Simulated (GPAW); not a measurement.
# Energy-loss spectra of Al at finite momentum

What would EELS show for Al at finite q?

Program: GPAW 26.7.0. Level of theory: DFT, PBE, plane-wave PAW (GPAW data sets), scalar-relativistic, RPA, finite momentum transfer. Results are calculated unless marked as measured.

Report form: the programs' logs are mostly left out.

## 1. The structure

It takes space group Fm-3m (No. 225, cubic). The conventional cell has a = 4.050 Å, b = 4.050 Å, c = 4.050 Å, α = 90.00°, β = 90.00°, γ = 90.00°. Al has 12 Al at 2.86 Å nearest.

## 2. Ground state

First the ground state: is it a metal or has it a gap?

This step: DFT, PBE, plane-wave PAW (GPAW data sets), scalar-relativistic, ground state (GPAW 26.7.0).

File gs.py:

```python
from ase import Atoms
from ase.dft.bandgap import bandgap
from gpaw import GPAW, PW, FermiDirac

atoms = Atoms(['Al'],
              cell=[[0.000000000000, 2.024805000000, 2.024805000000],
                    [2.024805000000, 0.000000000000, 2.024805000000],
                    [2.024805000000, 2.024805000000, 0.000000000000]],
              scaled_positions=[[0.000000000000, 0.000000000000, 0.000000000000]],
              pbc=[True, True, True])
atoms.calc = GPAW(mode=PW(450), xc='PBE', kpts={'size': (9, 9, 9), 'gamma': True},
                  occupations=FermiDirac(0.05), maxiter=150, txt='gs.txt')
print('energy (eV)', atoms.get_potential_energy())
print('Fermi level (eV)', atoms.calc.get_fermi_level())
print('valence electrons', atoms.calc.get_number_of_electrons())
print('gap (eV)', bandgap(atoms.calc, output=None)[0])
print('direct gap (eV)', bandgap(atoms.calc, direct=True, output=None)[0])
atoms.calc.write('gs.gpw')
```

On the command line:

```sh
$ OMP_NUM_THREADS=1 python gs.py
```

The job ended after 2.5 s (1 thread of Arm Neoverse V1, shared host; peak memory 0.11 GiB).

Read-outs, printed or worked out from the files:

- energy: -3.707 eV
- Fermi energy: 7.073 eV
- electrons: 3

There are states at the Fermi level within the smearing, so the occupations stay smeared.

## 3. Bands for the response

At the fixed density, many empty bands are solved on the mesh of the response, since the spectrum sums over them.

This step: DFT, PBE, plane-wave PAW (GPAW data sets), scalar-relativistic, bands at fixed density (GPAW 26.7.0).

File nscf.py:

```python
from ase.dft.bandgap import bandgap
from gpaw import GPAW, FermiDirac

calc = GPAW('gs.gpw').fixed_density(kpts={'size': (20, 20, 20), 'gamma': True}, nbands=20, convergence={'bands': 14},
                                    occupations=FermiDirac(0.05), txt='nscf.txt')
print('gap (eV)', bandgap(calc, output=None)[0])
print('direct gap (eV)', bandgap(calc, direct=True, output=None)[0])
print('top band over the Fermi level (eV)', min(calc.get_eigenvalues(kpt=k)[13] for k in range(len(calc.get_ibz_k_points()))) - calc.get_fermi_level())
calc.write('full.gpw', mode='all')
```

On the command line:

```sh
$ OMP_NUM_THREADS=1 python nscf.py
```

The job ended after 25 s (1 thread; peak memory 0.17 GiB).

## 4. Loss at finite momentum

The inverse dielectric function at finite momentum is what electrons and inelastic X-rays measure.

This step: DFT, PBE, plane-wave PAW (GPAW data sets), scalar-relativistic, RPA, finite momentum transfer (GPAW 26.7.0).

File eels.py:

```python
import numpy as np
from gpaw.response.df import DielectricFunction

df = DielectricFunction('full.gpw', frequencies={'type': 'nonlinear', 'domega0': 0.03, 'omega2': 8},
                        ecut=80,
                        eta=0.1,
                        nbands=14,
                        txt='df.txt')
for i, q_c in enumerate([[0.0000000000, 0.0000000000, 0.1000000000], [0.0000000000, 0.0000000000, 0.1500000000], [0.0000000000, 0.0000000000, 0.3500000000], [0.0000000000, 0.0000000000, 0.5000000000], [0.0000000000, 0.0000000000, 0.7500000000], [0.0000000000, 0.0000000000, 1.0000000000]]):
    df.get_eels_spectrum(xc='RPA', q_c=np.array(q_c), filename=f'eels_{i}.csv')
```

On the command line:

```sh
$ OMP_NUM_THREADS=1 python eels.py
```

It took 42 s on 1 thread; peak memory 0.18 GiB.

This step gave:

- centre of weight of the strongest loss peak in the window: 15.37 eV

The loss function −Im 1/ε(q,E) has structure finer than the step of the table below, so its rows give means over 2 eV, whole bins alone (the curve runs from 0 to 24.7 eV). Peaks (eV: height): q = 0.27 Å⁻¹ 15.4: 22.9; q = 0.40 Å⁻¹ 15.6: 20.9; q = 0.94 Å⁻¹ 18.2: 12.1; q = 1.34 Å⁻¹ 21.8: 4.63; q = 2.02 Å⁻¹ 19.3: 0.524, 21.6: 0.587.

The momentum lies along (0.58, 0.58, -0.58); shown as far as the bands summed reach, 25 eV; sum at mesh points, not converged in k. Table of loss function −Im 1/ε(q,E) by energy loss; means over each step:

| energy loss (eV) | q = 0.27 Å⁻¹ | q = 0.40 Å⁻¹ | q = 0.94 Å⁻¹ | q = 1.34 Å⁻¹ | q = 2.02 Å⁻¹ |
| --- | --- | --- | --- | --- | --- |
| 2 | 0.0153 | 0.0227 | 0.0402 | 0.0381 | 0.0347 |
| 4 | 0.0146 | 0.0346 | 0.0787 | 0.0852 | 0.0743 |
| 6 | 0.0211 | 0.0236 | 0.121 | 0.140 | 0.113 |
| 8 | 0.0342 | 0.0313 | 0.160 | 0.188 | 0.159 |
| 10 | 0.0683 | 0.0607 | 0.220 | 0.256 | 0.210 |
| 12 | 0.199 | 0.192 | 0.266 | 0.352 | 0.261 |
| 14 | 2.16 | 1.35 | 0.292 | 0.457 | 0.314 |
| 16 | 8.30 | 8.73 | 1.05 | 0.618 | 0.365 |
| 18 | 0.413 | 0.559 | 6.43 | 0.926 | 0.405 |
| 20 | 0.136 | 0.154 | 1.01 | 1.61 | 0.460 |
| 22 | 0.0708 | 0.0791 | 0.226 | 3.02 | 0.515 |

## 5. Loss with ALDA

The adiabatic LDA kernel adds short-range exchange and correlation to the response; in crystals it binds no excitons.

This step: DFT, PBE, plane-wave PAW (GPAW data sets), scalar-relativistic, linear-response TDDFT with the ALDA kernel, finite momentum transfer (GPAW 26.7.0).

File eels.py:

```python
import numpy as np
from gpaw.response.df import DielectricFunction

df = DielectricFunction('full.gpw', frequencies={'type': 'nonlinear', 'domega0': 0.03, 'omega2': 8},
                        ecut=80,
                        eta=0.1,
                        nbands=14,
                        txt='df.txt')
for i, q_c in enumerate([[0.0000000000, 0.0000000000, 0.2500000000], [0.0000000000, 0.0000000000, 0.5000000000]]):
    df.get_eels_spectrum(xc='ALDA', q_c=np.array(q_c), filename=f'eels_{i}.csv')
```

On the command line:

```sh
$ OMP_NUM_THREADS=1 python eels.py
```

Wall time 15 s (1 thread); peak memory 0.27 GiB.

This step gave:

* centre of weight of the strongest loss peak in the window: 16.31 eV

The loss function −Im 1/ε(q,E) has structure finer than the step of the table below, so its rows give means over 1 eV, whole bins alone (the curve runs from 0 to 24.7 eV). Peaks (eV: height): q = 0.67 Å⁻¹ 16.3: 16.8; q = 1.34 Å⁻¹ 21.6: 3.97.

The momentum lies along (0.58, 0.58, -0.58); shown as far as the bands summed reach, 25 eV; sum at mesh points, not converged in k. Loss function −Im 1/ε(q,E) against energy loss; means over each step:

| energy loss (eV) | q = 0.67 Å⁻¹ | q = 1.34 Å⁻¹ |
| --- | --- | --- |
| 1 | 0.0184 | 0.0254 |
| 2 | 0.0364 | 0.0461 |
| 3 | 0.0517 | 0.0765 |
| 4 | 0.0673 | 0.103 |
| 5 | 0.0883 | 0.135 |
| 6 | 0.0889 | 0.192 |
| 7 | 0.0974 | 0.192 |
| 8 | 0.107 | 0.240 |
| 9 | 0.0886 | 0.276 |
| 10 | 0.0703 | 0.324 |
| 11 | 0.0936 | 0.379 |
| 12 | 0.163 | 0.445 |
| 13 | 0.256 | 0.514 |
| 14 | 0.534 | 0.603 |
| 15 | 1.66 | 0.681 |
| 16 | 10.6 | 0.811 |
| 17 | 5.75 | 0.979 |
| 18 | 1.01 | 1.21 |
| 19 | 0.415 | 1.35 |
| 20 | 0.225 | 2.27 |
| 21 | 0.143 | 3.08 |
| 22 | 0.111 | 2.50 |
| 23 | 0.0850 | 0.909 |
| 24 | 0.0681 | 0.436 |

## 6. Outcome

```json
{"centre of weight of the strongest loss peak in the window (loss at finite momentum, q = 0.27 per Å)": "15.4 eV", "centre of weight of the strongest loss peak in the window (loss with ALDA, q = 0.67 per Å)": "16.3 eV"}
```

What this shows: At q = 0.27 Å⁻¹ the loss function has distinct maxima near 15.4 eV. Heights and fine structure depend on the k-mesh and the broadening typed. The window ends at 25 eV, and stronger loss can lie above it. 

[Machine, clock and banner lines and Python warnings are left out of the logs.]

[Logs are printed without paths, hosts, clocks, repeated set-up lines and the standing remarks that a program may print on its own settings, such as how far it seeks lower states.]

[Hosts, paths, dates, database ids (printed as entryN), source tags and the programs' standing remarks are cut or masked in the printed files.]
